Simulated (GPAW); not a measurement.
```cif
data_rbcl
_symmetry_space_group_name_H-M 'Fm-3m'
_symmetry_Int_Tables_number 225
_cell_length_a 6.5480
_cell_length_b 6.5480
_cell_length_c 6.5480
_cell_angle_alpha 90.000
_cell_angle_beta 90.000
_cell_angle_gamma 90.000
_cell_volume 280.75
loop_
_atom_site_label
_atom_site_type_symbol
_atom_site_symmetry_multiplicity
_atom_site_Wyckoff_symbol
_atom_site_fract_x
_atom_site_fract_y
_atom_site_fract_z
_atom_site_occupancy
Rb1 Rb 4 a 0.00000 0.00000 0.00000 1
Cl1 Cl 4 b 0.50000 0.00000 0.00000 1
_calc_subject 'Dielectric function and optical constants of RbCl'
_calc_method 'DFT, PBE, plane-wave PAW (GPAW data sets), scalar-relativistic, RPA, optical limit (and 1 further level or step)'
_calc_program 'GPAW 26.7.0'
_calc_settings_of_one_run 'response mesh 9×9×9, line width 0.15 eV, local field cutoff 50 eV, cutoff 500 eV, RPA kernel'
_calc_cost '2 runs, 2.2 min in all on 1 thread of Arm Neoverse V1, shared host (the runs of this entry)'
_calc_notes 'The database entry behind the starting cell differs from later determinations by our own check (about 0.5 % short). Excitons and phonon-assisted transitions are missing; PBE gaps are as a rule too small, which pulls the onset down and ε∞ up. Distinct maxima of Im ε, read by a parabola through the highest points, lie at 7.93 eV (2.2), 10.12 eV (2.3), 10.71 eV (2.4) and 11.19 eV (2.1).'
_calc_electronic_dielectric_constant_eps_infinity_mean_over_x_y_and_z_by_symmetry_where_fewer_were_run_rpa '2.20'
_calc_main_peak_of_im_epsilon_first_axis '10.7 eV'
```

```cif
data_nacl
_symmetry_space_group_name_H-M 'Fm-3m'
_symmetry_Int_Tables_number 225
_cell_length_a 5.6200
_cell_length_b 5.6200
_cell_length_c 5.6200
_cell_angle_alpha 90.000
_cell_angle_beta 90.000
_cell_angle_gamma 90.000
_cell_volume 177.50
loop_
_atom_site_label
_atom_site_type_symbol
_atom_site_symmetry_multiplicity
_atom_site_Wyckoff_symbol
_atom_site_fract_x
_atom_site_fract_y
_atom_site_fract_z
_atom_site_occupancy
Cl1 Cl 4 b 0.50000 0.00000 0.00000 1
Na1 Na 4 a 0.00000 0.00000 0.00000 1
_calc_subject 'How NaCl absorbs and reflects light'
_calc_method 'DFT, PBE, plane-wave PAW (GPAW data sets), scalar-relativistic, RPA, optical limit (and 2 further levels or steps)'
_calc_program 'GPAW 26.7.0'
_calc_settings_of_one_run 'response mesh 11×11×11, line width 0.15 eV, local field cutoff 50 eV, cutoff 500 eV, RPA kernel'
_calc_cost '3 runs, 62 s in all on 1 thread of Arm Neoverse V1, shared host (the runs of this entry)'
_calc_notes 'The database entry behind the starting cell differs from later determinations by our own check (an axis about 0.4 % short against later determinations). Excitons and phonon-assisted transitions are missing; PBE gaps are as a rule too small, which pulls the onset down and ε∞ up. Distinct maxima of Im ε, read by a parabola through the highest points, lie at 6.91 eV (1.3), 8.46 eV (2.8), 8.84 eV (2.9) and 11.51 eV (2.4).'
_calc_electronic_dielectric_constant_eps_infinity_mean_over_x_y_and_z_by_symmetry_where_fewer_were_run_rpa '2.32'
_calc_main_peak_of_im_epsilon_first_axis '8.84 eV'
```

```cif
data_kf
_symmetry_space_group_name_H-M 'Fm-3m'
_symmetry_Int_Tables_number 225
_cell_length_a 5.3437
_cell_length_b 5.3437
_cell_length_c 5.3437
_cell_angle_alpha 90.000
_cell_angle_beta 90.000
_cell_angle_gamma 90.000
_cell_volume 152.59
loop_
_atom_site_label
_atom_site_type_symbol
_atom_site_symmetry_multiplicity
_atom_site_Wyckoff_symbol
_atom_site_fract_x
_atom_site_fract_y
_atom_site_fract_z
_atom_site_occupancy
K1 K 4 a 0.00000 0.00000 0.00000 1
F1 F 4 b 0.50000 0.00000 0.00000 1
_calc_subject 'Dielectric function and optical constants of KF (Carobbiite)'
_calc_method 'DFT, PBE, plane-wave PAW (GPAW data sets), scalar-relativistic, RPA, optical limit (and 1 further level or step)'
_calc_program 'GPAW 26.7.0'
_calc_settings_of_one_run 'response mesh 11×11×11, line width 0.15 eV, local field cutoff 50 eV, cutoff 500 eV, RPA kernel'
_calc_cost '2 runs, 32 s in all on 1 thread of Arm Neoverse V1, shared host (the runs of this entry)'
_calc_notes 'In this version of GPAW the matrix elements of the optical limit are incomplete, which can lower ε − 1 by up to a tenth where first-row anions or d states rule, and shift it by more in d metals. Excitons and phonon-assisted transitions are missing; PBE gaps are as a rule too small, which pulls the onset down and ε∞ up. Distinct maxima of Im ε, read by a parabola through the highest points, lie at 7.90 eV (0.62), 10.45 eV (1.6), 11.80 eV (1.3) and 13.43 eV (1.1).'
_calc_electronic_dielectric_constant_eps_infinity_mean_over_x_y_and_z_by_symmetry_where_fewer_were_run_rpa '1.90'
_calc_main_peak_of_im_epsilon_first_axis '10.4 eV'
```

[Machine, clock and banner lines and Python warnings are left out of the logs.]

[Logs are printed without paths, hosts, clocks, repeated set-up lines and the standing remarks that a program may print on its own settings, such as how far it seeks lower states.]

[Hosts, paths, dates, database ids (printed as entryN), source tags and the programs' standing remarks are cut or masked in the printed files.]
